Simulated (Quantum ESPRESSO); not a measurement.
The system is KI, space group Fm-3m.

```
K I
1.0
     0.00000    3.58906    3.58906
     3.58906    0.00000    3.58906
     3.58906    3.58906    0.00000
K I
1 1
Cartesian
  0.0000 0.0000 0.0000
  3.5891 3.5891 3.5891
```

Level of theory: DFT PBE, scalar-relativistic, plane waves, GBRV ultrasoft pseudopotentials, in Quantum ESPRESSO 7.5. Settings: cutoff 40 Ry, 6×6×6 k-mesh, fixed occupations, response threshold 1.00e-18, field response on, q point (0, 0, 0).

Question: Predict the Born charge (rows field, columns displacement), before the sum rule.

Neutrality makes the Born charges add up to zero, which they do to 0.02 e. The most electronegative element, I, alone carries negative charge. Mean Born charge (rows field, columns displacement), before the sum rule: K1 1.14, I2 -1.16 e.

Born charge (rows field, columns displacement), before the sum rule (e), principal values of the symmetric part by kind of site:

```csv
atom,atoms with these values,low,middle,high,mean
K1,1,1.14,1.14,1.14,1.14
I2,1,-1.16,-1.16,-1.16,-1.16
```

In full for K1:

```
1.14 0.00 0.00
0.00 1.14 0.00
0.00 0.00 1.14
```

Wall times in the study that this comes from, which may hold more runs than are used here (PBE, KI, cutoff 40 Ry), on shared hosts:

| program | run | atoms | k-mesh | supercell | hardware | runs | wall time |
| --- | --- | --- | --- | --- | --- | --- | --- |
| Quantum ESPRESSO's pw.x | SCF | 2 | 4×4×4 | – | 8 MPI ranks of Intel Xeon Platinum 8488C (Sapphire Rapids) | 1 | 4.4 s |
| Quantum ESPRESSO's pw.x | cell relaxation | 2 | 6×6×6 | – | 8 MPI ranks of Intel Xeon Platinum 8488C (Sapphire Rapids) | 1 | 29 s |
| Quantum ESPRESSO's pw.x | SCF | 2 | 6×6×6 | – | 8 MPI ranks of Intel Xeon Platinum 8488C (Sapphire Rapids) | 6 | 7.1 to 11 s each |
| Quantum ESPRESSO's ph.x | phonons by linear response | 2 | 6×6×6 | – | 8 MPI ranks of Intel Xeon Platinum 8488C (Sapphire Rapids) | 6 | 82 s to 1.7 min each |
| Quantum ESPRESSO's pw.x | SCF | 16 in the unit cell | 2×2×2 | 2×2×2 | 4 MPI ranks of Intel Xeon Platinum 8488C (Sapphire Rapids) | 7 | 4.2 to 5 min each |

Each time is that of one step. Some steps read the files of earlier runs, which need not all be listed here.

[Logs are printed without paths, hosts, clocks, repeated set-up lines and the standing remarks that a program may print on its own settings, such as how far it seeks lower states.]

[Hosts, paths, dates, database ids (printed as entryN), source tags and the programs' standing remarks are cut or masked in the printed files.]

[A step with changed settings may run another functional than the one named; its input shows which.]
